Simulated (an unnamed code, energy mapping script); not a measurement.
# CrCl3 monolayer: energy mapping under PBE+U (2.45 eV), part 2 of 3

Aim: the exchange couplings of CrCl3 monolayer from the energies of a few collinear orders, and the ordering temperature that they give.

PBE with U = 2.45 eV on Cr d, ortho-atomic projectors; plane waves, U on orthogonalised atomic orbitals unless named otherwise, collinear spin, no spin–orbit coupling.

So far. Step 4 (Order 1: parallel, cell A of 8 atoms): The run ends ferromagnetic.

### 5. Order 2: compensated +−, cell A of 8 atoms

This order reverses 3 of the 3 neighbours at 3.46 Å, 0 of the 6 neighbours at 6.00 Å and 3 of the 3 neighbours at 6.92 Å, counted for an average magnetic atom.

input.yaml reads:

```yaml
crystal:
  lattice:
    - [5.996021774, -3.0098e-05, 0.0]
    - [-2.993902, 5.195077279, 0.0]
    - [0.0, 0.0, 17.680622]
  atoms:
    - { symbol: Cr, position: [0.48118025, 0.14908575, 0.500001], spin: 3.0 }
    - { symbol: Cl, position: [0.814605, 0.171603, 0.575459] }
    - { symbol: Cl, position: [0.458663, 0.815661, 0.424543] }
    - { symbol: Cl, position: [0.4575795, 0.4589115, 0.575808] }
    - { symbol: Cl, position: [0.1713545, 0.1726865, 0.424194] }
    - { symbol: Cl, position: [0.170271, 0.815937, 0.575459] }
    - { symbol: Cl, position: [0.814329, 0.459995, 0.424543] }
    - { symbol: Cr, position: [0.14775375, 0.48251225, 0.500001], spin: -3.0 }
magnetization:
  spin_polarized: true
kpoints:
  mp_grid: { grid: [5, 5, 1] }
hamiltonian:
  xc: pbe
  hubbard:
    sites:
      - { species: Cr, l: d, u_eff: 2.45 }
      - { site: 0, l: d, u_eff: 2.45, starting_ns: [{ spin: up, occupation_matrix: cr1_major }, { spin: down, occupation_matrix: cr1_minor }] }
      - { site: 7, l: d, u_eff: 2.45, starting_ns: [{ spin: up, occupation_matrix: cr8_minor }, { spin: down, occupation_matrix: cr8_major }] }
    projectors: ortho-atomic
    occupation_matrices:
      cr1_major:
        matrix:
          - [0.986, 0.0, 0.001, 0.0, 0.0]
          - [0.0, 0.599, 0.001, 0.272, -0.001]
          - [0.001, 0.001, 0.599, 0.0, -0.273]
          - [0.0, 0.272, 0.0, 0.797, 0.001]
          - [0.0, -0.001, -0.273, 0.001, 0.796]
      cr1_minor:
        matrix:
          - [0.072, 0.0, 0.0, 0.0, 0.0]
          - [0.0, 0.194, 0.0, -0.082, 0.0]
          - [0.0, 0.0, 0.193, 0.0, 0.082]
          - [0.0, -0.082, 0.0, 0.137, 0.0]
          - [0.0, 0.0, 0.082, 0.0, 0.138]
      cr8_major:
        matrix:
          - [0.986, 0.0, 0.001, 0.0, 0.0]
          - [0.0, 0.599, 0.001, 0.272, -0.001]
          - [0.001, 0.001, 0.599, 0.0, -0.273]
          - [0.0, 0.272, 0.0, 0.797, 0.001]
          - [0.0, -0.001, -0.273, 0.001, 0.796]
      cr8_minor:
        matrix:
          - [0.072, 0.0, 0.0, 0.0, 0.0]
          - [0.0, 0.194, 0.0, -0.082, 0.0]
          - [0.0, 0.0, 0.193, 0.0, 0.082]
          - [0.0, -0.082, 0.0, 0.137, 0.0]
          - [0.0, 0.0, 0.082, 0.0, 0.138]
scf:
  occupations: { method: fermi_dirac, width: 0.04 }
output:
  eigenvalues: true
  write_density: true
  write_potential: true
  elf: true
  volumetric_format: npy
```

Run with:

```sh
$ dft run input.yaml --threads 4 --pin off --max-ram 8192MiB --backend cpu --events-out ev --progress --plain --runs-dir out
```

Numbers of over 12 decimals in the logs are rounded to 6 here.

What it wrote:

```text
[...]
Crystal: 8 atoms, lattice volume = 550.746 Å³
Basis set: ecut = 420 eV, 10713 PW (Γ)
Bands: 46, of which v1, the nominal top of the filled ones, is band 35 counted from 1 (34 counted from 0)
Symmetry: 1 space group operations
k-points: 13 of 25 (time reversal used)
[...]
Starting moments: Σ|m| = 6 μB on 2 of 8 sites
[...]
SCF iter   1: F=—  HF=-13243.230991 eV  |F-HF|=—  |Δ(HF+E_count)|=         —  Δρ=3.33e-2 (↑3.33e-2 ↓3.33e-2)  dr2=2.57e1  dr2_m=1.18e0  M=0.000 μB ∫|m|=6.023 μB  β_m=0.30  ethr=3.10e-3  ⟨swp⟩=8.1  Hψ=5299  notcnv=0  defer=6
[...]
SCF iter  19: F=-13238.765453 eV  HF=-13238.765453 eV  |F-HF|=2.02e-8  |Δ(HF+E_count)|=   1.86e-6  Δρ=1.98e-6 (↑1.97e-6 ↓1.98e-6)  dr2=2.80e-9  dr2_m=1.91e-8  M=0.000 μB ∫|m|=6.751 μB  ethr=1.43e-10  ⟨swp⟩=13.7  Hψ=5226  notcnv=0
SCF 1 converged in 19 iterations: F = -13238.765453 eV  dr2 = 2.80e-9
[...]
SCF converged after 19 iterations
Magnetization: 0.0000 μB (35.0000 up, 35.0000 down)
Absolute magnetization: 6.7449 μB (∫|ρ↑−ρ↓|, with the PAW one-centre terms)
[...]
Per-site moments (μB) at R_I (Å): [(2.728645, 0.969639), (-4.9866020041980865e-5, 0.969639), (-5.004069800946968e-5, 0.969639), (1.1499478144095874e-7, 0.970044), (-7.959775675538492e-8, 0.970044), (4.993529671207577e-5, 0.969639), (5.0137924202858345e-5, 0.969639), (-2.728645, 0.969639)]
Free energy (F): -13238.765453 eV
[...]
Internal energy: -13238.765453 eV  (E = F + TS)
E sigma→0 (E₀):  -13238.765453 eV
Fermi energy:    -2.755521 eV
[...]
--- Specified on-site occupations, and those of the state reported ---
  electrons in the specified blocks: 9.0220 specified, 9.0263 found
[...]
--- Band table (eV; the first three rows and the last of 26) ---
  k-point 0 ↑: bands = [... 31 lower, -4.4953, -4.4926, -4.1549, -4.1538, -1.3489, -1.3487, -0.0725, 0.0712, ... 7 higher]
  k-point 1 ↑: bands = [... 31 lower, -4.6463, -4.5488, -4.2126, -4.1281, -1.3881, -1.3607, -0.0338, 0.0618, ... 7 higher]
  k-point 2 ↑: bands = [... 31 lower, -4.6357, -4.5285, -4.2604, -4.1163, -1.4010, -1.3961, -0.0567, 0.0268, ... 7 higher]
  k-point 12 ↓: bands = [... 31 lower, -4.6277, -4.5269, -4.2394, -4.0976, -1.4327, -1.3542, -0.0367, 0.0471, ... 7 higher]
Occupation matrices written to <dir>
```

It took 34 s on 4 threads of Arm Neoverse V1, shared host; peak memory 1.5 GiB; 2.2 min of CPU time.

Spin moment in the sphere by atom:

| atom | spin moment in the sphere (μB) |
| --- | --- |
| Cr1 | 2.73 |
| Cl2 | 0.00 |
| Cl3 | 0.00 |
| Cl4 | 0.00 |
| Cl5 | 0.00 |
| Cl6 | 0.00 |
| Cl7 | 0.00 |
| Cr8 | -2.73 |

The run ends antiferromagnetic, 16.48 meV a magnetic atom above the parallel order of its cell.

Spin density in the ca plane at fractional y = 0.149, with atoms of Cr and Cl within 0.2 Å of it.

Ten even steps from '0' (0.0 e/Å³) to '9' (3.0 e/Å³), each cell a mean:
```
00000000000000000000000000000000000000000000
00000000000000000000000000000000000000000000
00000000000000000000000000000000000000000000
00000000000000000000000000000000000000000000
00000000000000000000000000000000000000000000
00000000000000000000022000000000000000000000
00000000000000000000279300000000000000000000
00000000000000000000279410000000000000000000
00000000000000000000013100000000000000000000
00000000000000000000000000000000000000000000
00000000000000000000000000000000000000000000
00000000000000000000000000000000000000000000
00000000000000000000000000000000000000000000
00000000000000000000000000000000000000000000
```
Columns run along c (17.7 Å), rows up along a (6.0 Å). Atoms in or near the plane, at fractional coordinates: Cr at (0.50, 0.48), Cl at (0.58, 0.81), Cl at (0.42, 0.17).

ELF in the ca plane at fractional y = 0.149, with atoms of Cr and Cl within 0.2 Å of it. It is the smooth field of the valence electrons, not physical close to the nuclei.

Ten even steps from '0' (0.00) to '9' (0.89), each cell a mean:
```
00000000000000012455312699985200000000000000
00000000000000000000004898998520000000000000
00000000000000000000015975899620000000000000
00000000000000000000014897998520000000000000
00000000000000000001112589986310000000000000
00000000000000000001255235431000000000000000
00000000000000000001599721000000000000000000
00000000000000000011599721000000000000000000
00000000000000012343246411000000000000000000
00000000000000147899621111000000000000000000
00000000000001379988962000000000000000000000
00000000000001479966972000000000000000000000
00000000000001379988972000000000000000000000
00000000000000147899841145431000000000000000
```
Columns run along c (17.7 Å), rows up along a (6.0 Å). Atoms in or near the plane, at fractional coordinates: Cr at (0.50, 0.48), Cl at (0.58, 0.81), Cl at (0.42, 0.17).

### 6. Parallel start in cell B (16 atoms)

A new cell needs its own zero of energy.

input.yaml reads:

```yaml
crystal:
  lattice:
    - [5.996021774, -3.0098e-05, 0.0]
    - [-5.987804, 10.390154558, 0.0]
    - [0.0, 0.0, 17.680622]
  atoms:
    - { symbol: Cr, position: [0.48118025, 0.074542875, 0.500001], spin: 3.0 }
    - { symbol: Cr, position: [0.48118025, 0.574542875, 0.500001], spin: 3.0 }
    - { symbol: Cl, position: [0.814605, 0.0858015, 0.575459] }
    - { symbol: Cl, position: [0.814605, 0.5858015, 0.575459] }
    - { symbol: Cl, position: [0.458663, 0.4078305, 0.424543] }
    - { symbol: Cl, position: [0.458663, 0.9078305, 0.424543] }
    - { symbol: Cl, position: [0.4575795, 0.22945575, 0.575808] }
    - { symbol: Cl, position: [0.4575795, 0.72945575, 0.575808] }
    - { symbol: Cl, position: [0.1713545, 0.08634325, 0.424194] }
    - { symbol: Cl, position: [0.1713545, 0.58634325, 0.424194] }
    - { symbol: Cl, position: [0.170271, 0.4079685, 0.575459] }
    - { symbol: Cl, position: [0.170271, 0.9079685, 0.575459] }
    - { symbol: Cl, position: [0.814329, 0.2299975, 0.424543] }
    - { symbol: Cl, position: [0.814329, 0.7299975, 0.424543] }
    - { symbol: Cr, position: [0.14775375, 0.241256125, 0.500001], spin: 3.0 }
    - { symbol: Cr, position: [0.14775375, 0.741256125, 0.500001], spin: 3.0 }
magnetization:
  spin_polarized: true
kpoints:
  mp_grid: { grid: [5, 3, 1] }
hamiltonian:
  xc: pbe
  hubbard:
    sites:
      - { species: Cr, l: d, u_eff: 2.45 }
      - { site: 0, l: d, u_eff: 2.45, starting_ns: [{ spin: up, occupation_matrix: cr1_major }, { spin: down, occupation_matrix: cr1_minor }] }
      - { site: 1, l: d, u_eff: 2.45, starting_ns: [{ spin: up, occupation_matrix: cr1_major }, { spin: down, occupation_matrix: cr1_minor }] }
      - { site: 14, l: d, u_eff: 2.45, starting_ns: [{ spin: up, occupation_matrix: cr8_major }, { spin: down, occupation_matrix: cr8_minor }] }
      - { site: 15, l: d, u_eff: 2.45, starting_ns: [{ spin: up, occupation_matrix: cr8_major }, { spin: down, occupation_matrix: cr8_minor }] }
    projectors: ortho-atomic
    occupation_matrices:
      cr1_major:
        matrix:
          - [0.986, 0.0, 0.001, 0.0, 0.0]
          - [0.0, 0.599, 0.001, 0.272, -0.001]
          - [0.001, 0.001, 0.599, 0.0, -0.273]
          - [0.0, 0.272, 0.0, 0.797, 0.001]
          - [0.0, -0.001, -0.273, 0.001, 0.796]
      cr1_minor:
        matrix:
          - [0.072, 0.0, 0.0, 0.0, 0.0]
          - [0.0, 0.194, 0.0, -0.082, 0.0]
          - [0.0, 0.0, 0.193, 0.0, 0.082]
          - [0.0, -0.082, 0.0, 0.137, 0.0]
          - [0.0, 0.0, 0.082, 0.0, 0.138]
      cr8_major:
        matrix:
          - [0.986, 0.0, 0.001, 0.0, 0.0]
          - [0.0, 0.599, 0.001, 0.272, -0.001]
          - [0.001, 0.001, 0.599, 0.0, -0.273]
          - [0.0, 0.272, 0.0, 0.797, 0.001]
          - [0.0, -0.001, -0.273, 0.001, 0.796]
      cr8_minor:
        matrix:
          - [0.072, 0.0, 0.0, 0.0, 0.0]
          - [0.0, 0.194, 0.0, -0.082, 0.0]
          - [0.0, 0.0, 0.193, 0.0, 0.082]
          - [0.0, -0.082, 0.0, 0.137, 0.0]
          - [0.0, 0.0, 0.082, 0.0, 0.138]
scf:
  occupations: { method: fermi_dirac, width: 0.04 }
output:
  eigenvalues: true
```

What it wrote:

```text
[...]
Crystal: 16 atoms, lattice volume = 1101.492 Å³
Basis set: ecut = 420 eV, 21517 PW (Γ)
Bands: 92, of which v1, the nominal top of the filled ones, is band 70 counted from 1 (69 counted from 0)
Symmetry: 4 space group operations
[...]
k-points: 8 of 15
[...]
Starting moments: Σ|m| = 12 μB on 4 of 16 sites
[...]
k-point 1 ↑: bands = [... 66 lower, -4.4095, -4.3657, -4.3569, -4.3476, -4.3364, -4.3271, -4.0949, -4.0422, ... 18 higher]
  k-point 2 ↑: bands = [... 66 lower, -4.4002, -4.3536, -4.3413, -4.3239, -4.2649, -4.2003, -4.1058, -4.0472, ... 18 higher]
  k-point 7 ↓: bands = [... 66 lower, -0.2732, -0.2617, -0.1523, -0.1001, -0.0150, -0.0100, 0.0606, 0.0966, ... 18 higher]
Occupation matrices written to <dir>
[key lines of the parts left out:]
SCF converged after 20 iterations
Magnetization: 12.0000 μB (76.0000 up, 64.0000 down)
Free energy (F): -26477.596829 eV
Fermi energy:    -2.678989 eV
```

The job ended after 60 s (4 threads; peak memory 3.2 GiB).

The run ends ferromagnetic. For each magnetic atom its energy differs from the parallel run of the first cell by 0.00 meV, an error that one common reference would have brought in.

### 7. Compensated +−−+ start in cell B (16 atoms)

This order reverses 2 of the 3 neighbours at 3.46 Å, 4 of the 6 neighbours at 6.00 Å and 0 of the 3 neighbours at 6.92 Å, counted for an average magnetic atom.

Edit input.yaml of step 6 so:

```diff
@@ -7,3 +7,3 @@
     - { symbol: Cr, position: [0.48118025, 0.074542875, 0.500001], spin: 3.0 }
-    - { symbol: Cr, position: [0.48118025, 0.574542875, 0.500001], spin: 3.0 }
+    - { symbol: Cr, position: [0.48118025, 0.574542875, 0.500001], spin: -3.0 }
     - { symbol: Cl, position: [0.814605, 0.0858015, 0.575459] }
@@ -20,3 +20,3 @@
     - { symbol: Cl, position: [0.814329, 0.7299975, 0.424543] }
-    - { symbol: Cr, position: [0.14775375, 0.241256125, 0.500001], spin: 3.0 }
+    - { symbol: Cr, position: [0.14775375, 0.241256125, 0.500001], spin: -3.0 }
     - { symbol: Cr, position: [0.14775375, 0.741256125, 0.500001], spin: 3.0 }
@@ -32,4 +32,4 @@
       - { site: 0, l: d, u_eff: 2.45, starting_ns: [{ spin: up, occupation_matrix: cr1_major }, { spin: down, occupation_matrix: cr1_minor }] }
-      - { site: 1, l: d, u_eff: 2.45, starting_ns: [{ spin: up, occupation_matrix: cr1_major }, { spin: down, occupation_matrix: cr1_minor }] }
-      - { site: 14, l: d, u_eff: 2.45, starting_ns: [{ spin: up, occupation_matrix: cr8_major }, { spin: down, occupation_matrix: cr8_minor }] }
+      - { site: 1, l: d, u_eff: 2.45, starting_ns: [{ spin: up, occupation_matrix: cr1_minor }, { spin: down, occupation_matrix: cr1_major }] }
+      - { site: 14, l: d, u_eff: 2.45, starting_ns: [{ spin: up, occupation_matrix: cr8_minor }, { spin: down, occupation_matrix: cr8_major }] }
       - { site: 15, l: d, u_eff: 2.45, starting_ns: [{ spin: up, occupation_matrix: cr8_major }, { spin: down, occupation_matrix: cr8_minor }] }
```

What it wrote:

```text
[...]
Crystal: 16 atoms, lattice volume = 1101.492 Å³
Basis set: ecut = 420 eV, 21517 PW (Γ)
Bands: 92, of which v1, the nominal top of the filled ones, is band 70 counted from 1 (69 counted from 0)
Symmetry: 2 space group operations
[...]
k-points: 8 of 15
[...]
Starting moments: Σ|m| = 12 μB on 4 of 16 sites
[...]
k-point 1 ↑: bands = [... 66 lower, -4.3465, -4.3052, -4.1835, -3.9482, -1.4107, -1.4070, -1.3706, -1.2824, ... 18 higher]
  k-point 2 ↑: bands = [... 66 lower, -4.2711, -4.2352, -4.2296, -3.9700, -1.4383, -1.4056, -1.3424, -1.3035, ... 18 higher]
  k-point 7 ↓: bands = [... 66 lower, -4.2641, -4.2067, -4.1598, -4.0591, -1.4625, -1.4298, -1.3435, -1.2802, ... 18 higher]
Occupation matrices written to <dir>
[key lines of the parts left out:]
SCF converged after 20 iterations
Magnetization: 0.0000 μB (70.0000 up, 70.0000 down)
Free energy (F): -26477.545326 eV
Fermi energy:    -2.716090 eV
```

Elapsed: 56 s, on 4 threads; peak memory 3.3 GiB; 3.7 min of CPU time.

The run ends antiferromagnetic, 12.88 meV a magnetic atom above the parallel order of its cell.

### 8. Order 5: compensated +−+−, cell B of 16 atoms

This order reverses 1 of the 3 neighbours at 3.46 Å, 4 of the 6 neighbours at 6.00 Å and 3 of the 3 neighbours at 6.92 Å, counted for an average magnetic atom.

Edit input.yaml of step 7 so:

```diff
@@ -20,4 +20,4 @@
     - { symbol: Cl, position: [0.814329, 0.7299975, 0.424543] }
-    - { symbol: Cr, position: [0.14775375, 0.241256125, 0.500001], spin: -3.0 }
-    - { symbol: Cr, position: [0.14775375, 0.741256125, 0.500001], spin: 3.0 }
+    - { symbol: Cr, position: [0.14775375, 0.241256125, 0.500001], spin: 3.0 }
+    - { symbol: Cr, position: [0.14775375, 0.741256125, 0.500001], spin: -3.0 }
 magnetization:
@@ -33,4 +33,4 @@
       - { site: 1, l: d, u_eff: 2.45, starting_ns: [{ spin: up, occupation_matrix: cr1_minor }, { spin: down, occupation_matrix: cr1_major }] }
-      - { site: 14, l: d, u_eff: 2.45, starting_ns: [{ spin: up, occupation_matrix: cr8_minor }, { spin: down, occupation_matrix: cr8_major }] }
-      - { site: 15, l: d, u_eff: 2.45, starting_ns: [{ spin: up, occupation_matrix: cr8_major }, { spin: down, occupation_matrix: cr8_minor }] }
+      - { site: 14, l: d, u_eff: 2.45, starting_ns: [{ spin: up, occupation_matrix: cr8_major }, { spin: down, occupation_matrix: cr8_minor }] }
+      - { site: 15, l: d, u_eff: 2.45, starting_ns: [{ spin: up, occupation_matrix: cr8_minor }, { spin: down, occupation_matrix: cr8_major }] }
     projectors: ortho-atomic
```

What it wrote:

```text
[...]
Crystal: 16 atoms, lattice volume = 1101.492 Å³
Basis set: ecut = 420 eV, 21517 PW (Γ)
Bands: 92, of which v1, the nominal top of the filled ones, is band 70 counted from 1 (69 counted from 0)
Symmetry: 2 space group operations
[...]
k-points: 8 of 15
[...]
Starting moments: Σ|m| = 12 μB on 4 of 16 sites
[...]
k-point 1 ↑: bands = [... 66 lower, -4.2337, -4.1858, -4.1707, -4.0474, -1.4196, -1.3781, -1.3492, -1.2922, ... 18 higher]
  k-point 2 ↑: bands = [... 66 lower, -4.2591, -4.1544, -4.1060, -4.0759, -1.4253, -1.3867, -1.3339, -1.3065, ... 18 higher]
  k-point 7 ↓: bands = [... 66 lower, -4.2474, -4.2366, -4.0289, -4.0257, -1.4226, -1.4074, -1.3221, -1.3160, ... 18 higher]
Occupation matrices written to <dir>
[key lines of the parts left out:]
SCF converged after 20 iterations
Magnetization: 0.0000 μB (70.0000 up, 70.0000 down)
Free energy (F): -26477.569664 eV
Fermi energy:    -2.740725 eV
```

Run time: 56 s. Hardware: 4 threads; peak memory 3.2 GiB.

The run ends antiferromagnetic, 6.79 meV a magnetic atom above the parallel order of its cell.

[end of part 2 of 3]

[Logs and program files are shortened in this print: banners, set-up blocks, solver, clock and traceback lines can be left out without a mark of their own.]

[Logs are printed without paths, hosts, clocks, repeated set-up lines and the standing remarks that a program may print on its own settings, such as how far it seeks lower states.]

[Hosts, paths, dates, database ids (printed as entryN), source tags and the programs' standing remarks are cut or masked in the printed files.]

[Where a cell is said to come from a database of computed structures, the database is the Materials Project.]
